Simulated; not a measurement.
# A frame of liquid 1,4-dioxane from 340 K (182 atoms): where an added charge goes

Does an extra electron or hole in a frame of liquid 1,4-dioxane from 340 K (182 atoms) stay spread out, or do the atoms trap it?

Main program and level: unnamed code; Kohn-Sham DFT, PBE+D3(BJ), PAW (set soft_2), plane waves.

## 1. Starting point

The cell holds 182 atoms: 52 C, 26 O and 104 H. Cell: a = 12.268 Å, b = 12.268 Å, c = 12.268 Å, α = 90.0°, β = 90.0°, γ = 90.0°. 13 1,4-dioxane placed at random, at 1.03 g/cm³; overlaps pushed apart, then 10 ps at 490 K with MMFF94 bonds, angles, torsions, charges and radii (Halgren, J. Comput. Chem. 17, 490 (1996)) in harmonic and 12-6 forms. Snapshot after 20 ps at 340 K and fixed volume.

What the set-up can't give: The network of contacts between molecules at the start is that of the classical potential that made the cell, and needn't be the one that DFT or experiment would give. The Brillouin zone is sampled at Γ only, in a cell whose shortest periodic width is 12 Å. The liquid is relaxed first, so the results are those of a frozen frame at zero temperature.

## 2. Single point at the start

The forces at the start show how far the geometry lies from a minimum of this functional.

input.yaml reads:

```yaml
crystal:
  lattice:
    - [12.26837, 0.0, 0.0]
    - [0.0, 12.26837, 0.0]
    - [0.0, 0.0, 12.26837]
  atoms:
    - { symbol: C, position: [0.8922, 0.28894, 0.58294] }
    - { symbol: C, position: [0.9107, 0.40224, 0.54852] }
    - { symbol: O, position: [0.93618, 0.41137, 0.43521] }
    - { symbol: C, position: [0.98544, 0.31824, 0.38994] }
    - { symbol: C, position: [0.04903, 0.24988, 0.47149] }
    - { symbol: O, position: [0.97699, 0.21079, 0.55409] }
    - { symbol: H, position: [0.81917, 0.2593, 0.54802] }
    - { symbol: H, position: [0.87139, 0.28127, 0.66951] }
    - { symbol: H, position: [0.97807, 0.43898, 0.59675] }
    - { symbol: H, position: [0.84108, 0.45061, 0.56364] }
    - { symbol: H, position: [0.04128, 0.34079, 0.33069] }
    - { symbol: H, position: [0.92181, 0.26408, 0.35317] }
    - { symbol: H, position: [0.09459, 0.18316, 0.43822] }
    - { symbol: H, position: [0.10382, 0.31379, 0.50846] }
    - { symbol: C, position: [0.32039, 0.25068, 0.13616] }
    - { symbol: C, position: [0.20421, 0.25639, 0.10304] }
    - { symbol: O, position: [0.16976, 0.37018, 0.10624] }
    - { symbol: C, position: [0.23851, 0.43091, 0.03571] }
    - { symbol: C, position: [0.36237, 0.41595, 0.06355] }
    - { symbol: O, position: [0.39336, 0.30652, 0.06707] }
    - { symbol: H, position: [0.34639, 0.16824, 0.14167] }
    - { symbol: H, position: [0.33799, 0.27691, 0.22116] }
    - { symbol: H, position: [0.15316, 0.21599, 0.16588] }
    - { symbol: H, position: [0.18947, 0.22831, 0.02044] }
    - { symbol: H, position: [0.20917, 0.51134, 0.03404] }
    - { symbol: H, position: [0.2252, 0.39129, 0.95636] }
    - { symbol: H, position: [0.41192, 0.45056, 0.9949] }
    - { symbol: H, position: [0.37422, 0.45294, 0.1431] }
    - { symbol: C, position: [0.6244, 0.8604, 0.11991] }
    - { symbol: C, position: [0.56162, 0.77318, 0.18461] }
    - { symbol: O, position: [0.5953, 0.76059, 0.29307] }
    - { symbol: C, position: [0.62816, 0.86454, 0.3375] }
    [... 144 atom lines left out ...]
    - { symbol: H, position: [0.34974, 0.56962, 0.66487] }
    - { symbol: H, position: [0.31394, 0.70675, 0.61364] }
    - { symbol: H, position: [0.56298, 0.54987, 0.45424] }
    - { symbol: H, position: [0.44093, 0.59793, 0.39362] }
    - { symbol: H, position: [0.43924, 0.39774, 0.42106] }
    - { symbol: H, position: [0.42705, 0.41305, 0.56099] }
kpoints:
  mp_grid: { grid: [1, 1, 1] }
hamiltonian:
  xc: pbe
  dispersion: d3bj
scf:
  occupations: { method: fermi_dirac, width: 0.05 }
output:
  forces: true
```

The run is started by

```bash
dft run input.yaml --threads 4 --pin off --max-ram 8192MiB --backend cpu --events-out ev --progress --plain --runs-dir out
```

Numbers of over 12 decimals in the logs are rounded to 6 here.

What it wrote:

```text
[...]
Pseudopotentials: kind: paw
Pseudopotential: C, paw, valence charge 4, recommended cutoff 420 eV (normal), C.paw
Pseudopotential: O, paw, valence charge 6, recommended cutoff 420 eV (normal), O.paw
Pseudopotential: H, paw, valence charge 1, recommended cutoff 420 eV (normal), H.paw
[...]
Crystal: 182 atoms, lattice volume = 1846.548 Å³
Basis set: ecut = 420 eV, 36137 PW (Γ), exchange–correlation on 180×180×180 points (8 copies of the dense FFT grid, shifted against one another)
Bands: 416, of which v1, the nominal top of the filled ones, is band 234 counted from 1 (233 counted from 0)
Symmetry: 1 space group operations
Space group: P1 (ITA 1), of the structure as read, at distance tolerance 1.2e-4 Å
k-points: 1
[...]
Initial density: superposition of atomic densities (neutral atoms: chi_scale 0, normalization atom), corrected by the library's trained network
Initial wavefunctions: pseudopotential atomic-orbital guess
[...]
SCF iter   1: F=—  HF=-29444.065282 eV  |F-HF|=—  |Δ(HF+E_count)|=         —  Δρ=7.84e-3  dr2=1.33e0  ethr=1.77e-3  ⟨swp⟩=6.0  Hψ=1903  notcnv=0  defer=31
preconditioner: auto → Resta (q_TF=auto, 2.170 Å⁻¹)  ε∞=2.3  [insulator: Δε(μ)=4.424 eV  Ē_g=16.391 eV  σ=0.050 eV  W_gap=1.00  n_scr=304 (ndim 8)  ℏωp=18.7 eV  f_vac=0.262  D(μ)=0.00/eV (n_scr^D=0)  ε∞_Penn≈2.3]
SCF iter   2: F=—  HF=-29443.813340 eV  |F-HF|=—  |Δ(HF+E_count)|=   2.52e-1  Δρ=4.15e-3  dr2=2.31e-1  ethr=2.84e-4  ⟨swp⟩=2.0  Hψ=613  notcnv=0  defer=178
SCF iter   3: F=—  HF=-29443.817374 eV  |F-HF|=—  |Δ(HF+E_count)|=   4.03e-3  Δρ=1.69e-3  dr2=6.69e-2  ethr=4.93e-5  ⟨swp⟩=2.0  Hψ=422  notcnv=0  defer=33
automatic band count: iteration 3 solves 271 bands in place of 416: the levels show a gap, and the empty bands left out lie too high to hold charge; the band table lists the bands solved (type scf.n_extra_bands for more)
SCF iter   4: F=—  HF=-29443.832489 eV  |F-HF|=—  |Δ(HF+E_count)|=   1.51e-2  Δρ=4.10e-4  dr2=5.47e-3  ethr=1.43e-5  ⟨swp⟩=2.0  Hψ=382  notcnv=0  defer=33
SCF iter   5: F=—  HF=-29443.834163 eV  |F-HF|=—  |Δ(HF+E_count)|=   1.67e-3  Δρ=1.88e-4  dr2=6.53e-4  ethr=1.17e-6  ⟨swp⟩=2.0  Hψ=457  notcnv=0  defer=33
[...]
SCF iter   9: F=—  HF=-29443.837222 eV  |F-HF|=—  |Δ(HF+E_count)|=   4.16e-7  Δρ=3.59e-6  dr2=2.16e-7  ethr=2.59e-10  ⟨swp⟩=3.0  Hψ=472  notcnv=0  defer=33
SCF iter  10: F=-29443.837222 eV  HF=-29443.837222 eV  |F-HF|=1.75e-8  |Δ(HF+E_count)|=   6.28e-8  Δρ=1.21e-6  dr2=2.72e-8  ethr=2.14e-11  ⟨swp⟩=5.0  Hψ=921  notcnv=0
SCF 1 converged in 10 iterations: F = -29443.837222 eV  dr2 = 2.72e-8
[...]
SCF converged after 10 iterations
Free energy (F): -29443.837222 eV
Harris-Foulkes:  -29443.837222 eV  (|F-HF|=1.75e-8)
Internal energy: -29443.837222 eV  (E = F + TS)
E sigma→0 (E₀):  -29443.837222 eV
Fermi energy:    1.748840 eV
--- Per-component energies (eV) ---
[...]
Σ components = -29443.837222   (vs F -29443.837222, Δ=0.00e0)
--- Forces (eV/Å), atoms counted from 1 ---
  atom   1  C      0.13785527    -1.35577021     0.50903611
  atom   2  C      1.94975907     0.33566559    -0.08087306
  atom   3  O      0.01307393     0.37886366    -0.06941416
  atom   4  C     -1.37244620    -2.19408606     0.74187375
[...]
atom 182  H      0.47398665    -0.60171635     1.60760205
  max |Σ_I F_I| component: 2.25e-4 eV/Å
```

Run time: 17 s. Hardware: 4 threads of Arm Neoverse V1, shared host; peak memory 2.4 GiB.

The column dr2 measures how far the density is from self-consistency, as an energy; F and HF (Harris–Foulkes) agree once it is small.

The r.m.s. force at the start is 0.92 eV/Å.

## 3. Relaxation

The atoms are relaxed in the fixed cell, aiming at the force tolerance of the input.

input.yaml reads:

```yaml
crystal:
  lattice:
    - [12.26837, 0.0, 0.0]
    - [0.0, 12.26837, 0.0]
    - [0.0, 0.0, 12.26837]
  atoms:
    [... the 182 atom lines of step 2 ...]
kpoints:
  mp_grid: { grid: [1, 1, 1] }
hamiltonian:
  xc: pbe
  dispersion: d3bj
scf:
  occupations: { method: fermi_dirac, width: 0.05 }
output:
  forces: true
relax:
  f_tol: 0.06
  max_steps: 150
```

What it wrote:

```text
[...]
Crystal: 182 atoms, lattice volume = 1846.548 Å³
Basis set: ecut = 420 eV, 36137 PW (Γ), exchange–correlation on 180×180×180 points (8 copies of the dense FFT grid, shifted against one another)
Bands: 416, of which v1, the nominal top of the filled ones, is band 234 counted from 1 (233 counted from 0)
Symmetry: 1 space group operations
[...]
k-points: 1
[...]
SCF iter   1: F=—  HF=-29444.065281 eV  |F-HF|=—  |Δ(HF+E_count)|=         —  Δρ=7.84e-3  dr2=1.33e0  ethr=1.77e-3  ⟨swp⟩=6.0  Hψ=1903  notcnv=0  defer=31
[...]
SCF iter   6: F=—  HF=-29443.837311 eV  |F-HF|=—  |Δ(HF+E_count)|=   1.40e-4  Δρ=1.45e-4  dr2=3.10e-4  ethr=1.32e-7  ⟨swp⟩=2.0  Hψ=474  notcnv=0  defer=178
SCF iter   7: F=-29443.837219 eV  HF=-29443.837224 eV  |F-HF|=4.47e-6  |Δ(HF+E_count)|=   8.68e-5  Δρ=2.17e-5  dr2=8.48e-6  ethr=1.92e-8  ⟨swp⟩=3.0  Hψ=1126  notcnv=0
SCF 1 converged in 7 iterations: F = -29443.837219 eV  dr2 = 8.48e-6
[...]
relax step   1: F+E_penalty+E_count = -29443.83721950 eV  Δ(F+E_penalty+E_count) = +0.000e0 eV  max|allowed force component| = 3.388e0 eV/Å  Δτ_max = 0.0000 Å  (7 SCF iters, dr2 threshold 9.00e-5 eV, accepted)
[...]
relax step   2: F+E_penalty+E_count = -29449.72637383 eV  Δ(F+E_penalty+E_count) = -5.889e0 eV  max|allowed force component| = 1.212e0 eV/Å  Δτ_max = 0.1906 Å  (6 SCF iters, dr2 threshold 1.00e-4 eV, accepted)
[...]
relax step   3: F+E_penalty+E_count = -29450.76633521 eV  Δ(F+E_penalty+E_count) = -1.040e0 eV  max|allowed force component| = 5.069e-1 eV/Å  Δτ_max = 0.1908 Å  (6 SCF iters, dr2 threshold 9.18e-5 eV, accepted)
relax step   4: F+E_penalty+E_count = -29451.00884390 eV  Δ(F+E_penalty+E_count) = -2.425e-1 eV  max|allowed force component| = 2.300e-1 eV/Å  Δτ_max = 0.2000 Å  (6 SCF iters, dr2 threshold 3.29e-5 eV, accepted)
relax step   5: F+E_penalty+E_count = -29451.13916749 eV  Δ(F+E_penalty+E_count) = -1.303e-1 eV  max|allowed force component| = 1.640e-1 eV/Å  Δτ_max = 0.1949 Å  (7 SCF iters, dr2 threshold 9.25e-6 eV, accepted)
relax step   6: F+E_penalty+E_count = -29451.22002446 eV  Δ(F+E_penalty+E_count) = -8.086e-2 eV  max|allowed force component| = 1.991e-1 eV/Å  Δτ_max = 0.1950 Å  (8 SCF iters, dr2 threshold 5.54e-6 eV, accepted)
relax step   7: F+E_penalty+E_count = -29451.29573646 eV  Δ(F+E_penalty+E_count) = -7.571e-2 eV  max|allowed force component| = 2.129e-1 eV/Å  Δτ_max = 0.1955 Å  (7 SCF iters, dr2 threshold 2.02e-5 eV, accepted)
relax step   8: F+E_penalty+E_count = -29451.36818753 eV  Δ(F+E_penalty+E_count) = -7.245e-2 eV  max|allowed force component| = 2.215e-1 eV/Å  Δτ_max = 0.1947 Å  (6 SCF iters, dr2 threshold 4.53e-5 eV, accepted)
relax step   9: F+E_penalty+E_count = -29451.42717559 eV  Δ(F+E_penalty+E_count) = -5.899e-2 eV  max|allowed force component| = 2.689e-1 eV/Å  Δτ_max = 0.1934 Å  (6 SCF iters, dr2 threshold 4.91e-5 eV, accepted)
relax step  10: F+E_penalty+E_count = -29451.46538700 eV  Δ(F+E_penalty+E_count) = -3.821e-2 eV  max|allowed force component| = 3.213e-1 eV/Å  Δτ_max = 0.1702 Å  (6 SCF iters, dr2 threshold 7.23e-5 eV, accepted)
relax step  11: F+E_penalty+E_count = -29451.50179421 eV  Δ(F+E_penalty+E_count) = -3.641e-2 eV  max|allowed force component| = 2.604e-1 eV/Å  Δτ_max = 0.1064 Å  (6 SCF iters, dr2 threshold 1.00e-4 eV, accepted)
relax step  12: F+E_penalty+E_count = -29451.54439219 eV  Δ(F+E_penalty+E_count) = -4.260e-2 eV  max|allowed force component| = 2.071e-1 eV/Å  Δτ_max = 0.1950 Å  (6 SCF iters, dr2 threshold 4.45e-5 eV, accepted)
relax step  13: F+E_penalty+E_count = -29451.56330841 eV  Δ(F+E_penalty+E_count) = -1.892e-2 eV  max|allowed force component| = 1.918e-1 eV/Å  Δτ_max = 0.0912 Å  (6 SCF iters, dr2 threshold 2.71e-5 eV, accepted)
relax step  14: F+E_penalty+E_count = -29451.58879261 eV  Δ(F+E_penalty+E_count) = -2.548e-2 eV  max|allowed force component| = 1.337e-1 eV/Å  Δτ_max = 0.1636 Å  (6 SCF iters, dr2 threshold 2.33e-5 eV, accepted)
relax step  15: F+E_penalty+E_count = -29451.60136681 eV  Δ(F+E_penalty+E_count) = -1.257e-2 eV  max|allowed force component| = 2.162e-1 eV/Å  Δτ_max = 0.1456 Å  (7 SCF iters, dr2 threshold 8.69e-6 eV, accepted)
relax step  16: F+E_penalty+E_count = -29451.61148994 eV  Δ(F+E_penalty+E_count) = -1.012e-2 eV  max|allowed force component| = 2.299e-1 eV/Å  Δτ_max = 0.0926 Å  (6 SCF iters, dr2 threshold 2.27e-5 eV, accepted)
relax step  17: F+E_penalty+E_count = -29451.62491668 eV  Δ(F+E_penalty+E_count) = -1.343e-2 eV  max|allowed force component| = 2.513e-1 eV/Å  Δτ_max = 0.1431 Å  (6 SCF iters, dr2 threshold 5.28e-5 eV, accepted)
relax step  18: F+E_penalty+E_count = -29451.63397231 eV  Δ(F+E_penalty+E_count) = -9.056e-3 eV  max|allowed force component| = 2.224e-1 eV/Å  Δτ_max = 0.0894 Å  (6 SCF iters, dr2 threshold 6.31e-5 eV, accepted)
relax step  19: F+E_penalty+E_count = -29451.64526180 eV  Δ(F+E_penalty+E_count) = -1.129e-2 eV  max|allowed force component| = 1.651e-1 eV/Å  Δτ_max = 0.1721 Å  (6 SCF iters, dr2 threshold 3.88e-5 eV, accepted)
relax step  20: F+E_penalty+E_count = -29451.65185097 eV  Δ(F+E_penalty+E_count) = -6.589e-3 eV  max|allowed force component| = 1.266e-1 eV/Å  Δτ_max = 0.1079 Å  (6 SCF iters, dr2 threshold 1.50e-5 eV, accepted)
relax step  21: F+E_penalty+E_count = -29451.65983775 eV  Δ(F+E_penalty+E_count) = -7.987e-3 eV  max|allowed force component| = 1.508e-1 eV/Å  Δτ_max = 0.1226 Å  (6 SCF iters, dr2 threshold 8.83e-6 eV, accepted)
relax step  22: F+E_penalty+E_count = -29451.66741775 eV  Δ(F+E_penalty+E_count) = -7.580e-3 eV  max|allowed force component| = 1.484e-1 eV/Å  Δτ_max = 0.1338 Å  (6 SCF iters, dr2 threshold 1.34e-5 eV, accepted)
relax step  23: F+E_penalty+E_count = -29451.67419620 eV  Δ(F+E_penalty+E_count) = -6.778e-3 eV  max|allowed force component| = 1.554e-1 eV/Å  Δτ_max = 0.1080 Å  (6 SCF iters, dr2 threshold 2.13e-5 eV, accepted)
relax step  24: F+E_penalty+E_count = -29451.68093678 eV  Δ(F+E_penalty+E_count) = -6.741e-3 eV  max|allowed force component| = 1.275e-1 eV/Å  Δτ_max = 0.1114 Å  (6 SCF iters, dr2 threshold 2.34e-5 eV, accepted)
[...]
relax step  34: F+E_penalty+E_count = -29451.71552991 eV  Δ(F+E_penalty+E_count) = -3.667e-7 eV  max|allowed force component| = 5.228e-2 eV/Å  Δτ_max = 0.0000 Å  (4 SCF iters, accepted)
relax step  35: F+E_penalty+E_count = -29451.71774717 eV  Δ(F+E_penalty+E_count) = -2.217e-3 eV  max|allowed force component| = 4.903e-2 eV/Å  Δτ_max = 0.1157 Å  (9 SCF iters, accepted)
relax step  36: F+E_penalty+E_count = -29451.71892609 eV  Δ(F+E_penalty+E_count) = -1.179e-3 eV  max|allowed force component| = 5.344e-2 eV/Å  Δτ_max = 0.0901 Å  (9 SCF iters, accepted)
relax step  37: F+E_penalty+E_count = -29451.72016844 eV  Δ(F+E_penalty+E_count) = -1.242e-3 eV  max|allowed force component| = 6.436e-2 eV/Å  Δτ_max = 0.0819 Å  (9 SCF iters, accepted)
relax step  38: F+E_penalty+E_count = -29451.72168897 eV  Δ(F+E_penalty+E_count) = -1.521e-3 eV  max|allowed force component| = 8.827e-2 eV/Å  Δτ_max = 0.1009 Å  (7 SCF iters, dr2 threshold 4.14e-6 eV, accepted)
relax step  39: F+E_penalty+E_count = -29451.72306029 eV  Δ(F+E_penalty+E_count) = -1.371e-3 eV  max|allowed force component| = 1.021e-1 eV/Å  Δτ_max = 0.0779 Å  (6 SCF iters, dr2 threshold 7.79e-6 eV, accepted)
relax step  40: F+E_penalty+E_count = -29451.72472754 eV  Δ(F+E_penalty+E_count) = -1.667e-3 eV  max|allowed force component| = 1.255e-1 eV/Å  Δτ_max = 0.1043 Å  (6 SCF iters, dr2 threshold 1.04e-5 eV, accepted)
relax step  41: F+E_penalty+E_count = -29451.72603190 eV  Δ(F+E_penalty+E_count) = -1.304e-3 eV  max|allowed force component| = 1.244e-1 eV/Å  Δτ_max = 0.0632 Å  (6 SCF iters, dr2 threshold 1.58e-5 eV, accepted)
relax step  42: F+E_penalty+E_count = -29451.72793880 eV  Δ(F+E_penalty+E_count) = -1.907e-3 eV  max|allowed force component| = 1.109e-1 eV/Å  Δτ_max = 0.0938 Å  (6 SCF iters, dr2 threshold 1.52e-5 eV, accepted)
relax step  43: F+E_penalty+E_count = -29451.72929256 eV  Δ(F+E_penalty+E_count) = -1.354e-3 eV  max|allowed force component| = 1.076e-1 eV/Å  Δτ_max = 0.0786 Å  (6 SCF iters, dr2 threshold 9.78e-6 eV, accepted)
relax step  44: F+E_penalty+E_count = -29451.73044703 eV  Δ(F+E_penalty+E_count) = -1.154e-3 eV  max|allowed force component| = 9.990e-2 eV/Å  Δτ_max = 0.0559 Å  (6 SCF iters, dr2 threshold 9.20e-6 eV, accepted)
relax step  45: F+E_penalty+E_count = -29451.73167585 eV  Δ(F+E_penalty+E_count) = -1.229e-3 eV  max|allowed force component| = 7.030e-2 eV/Å  Δτ_max = 0.0522 Å  (6 SCF iters, dr2 threshold 8.60e-6 eV, accepted)
[...]
relax step  46: F+E_penalty+E_count = -29451.73241238 eV  Δ(F+E_penalty+E_count) = -7.365e-4 eV  max|allowed force component| = 2.632e-2 eV/Å  Δτ_max = 0.0469 Å  (8 SCF iters, accepted)
SCF converged after 8 iterations
Free energy (F): -29451.732412 eV
[...]
Internal energy: -29451.732412 eV  (E = F + TS)
E sigma→0 (E₀):  -29451.732412 eV
Fermi energy:    1.709040 eV
[...]
Σ components = -29451.732412   (vs F -29451.732412, Δ=0.00e0)
--- Forces (eV/Å), atoms counted from 1 ---
  atom   1  C      0.00184161    -0.00600170    -0.00115756
  atom   2  C      0.00398928     0.00136859    -0.00262304
  atom   3  O     -0.00298300    -0.00133475     0.00198680
  atom   4  C      0.00133662     0.00158233    -0.00148671
[...]
atom 182  H      0.00005333    -0.00006791    -0.00026209
  max |Σ_I F_I| component: 3.83e-4 eV/Å
--- Relaxed structure (46 steps of the walk, 46 accepted, 0 SCFs on fresh bases) ---
  F+E_penalty+E_count = -29451.73241238 eV   max|allowed force component| = 2.632e-2 eV/Å
  atoms:
    - { symbol: C, position: [0.874413, 0.240899, 0.587082] }
    - { symbol: C, position: [0.942881, 0.341891, 0.606239] }
    - { symbol: O, position: [0.996546, 0.377893, 0.508176] }
    - { symbol: C, position: [1.012279, 0.290894, 0.431322] }
[...]
- { symbol: H, position: [0.481291, 0.459857, 0.571640] }
```

It took 10 min on 4 threads; peak memory 2.5 GiB; 40 min of CPU time.

The relaxation converged after 46 steps, 7.90 eV below its start, with a largest force component of 0.026 eV/Å.

(Continued in part 2 of 4.)

[Logs are printed without paths, hosts, clocks, repeated set-up lines and the standing remarks that a program may print on its own settings, such as how far it seeks lower states.]

[Hosts, paths, dates, database ids (printed as entryN), source tags and the programs' standing remarks are cut or masked in the printed files.]

[The MMFF94 radii named for the starting cell were scaled by 0.96; in molecules described by MMFF94, hydrogen bound to N, O or S took a small fixed 12-6 site in their place.]
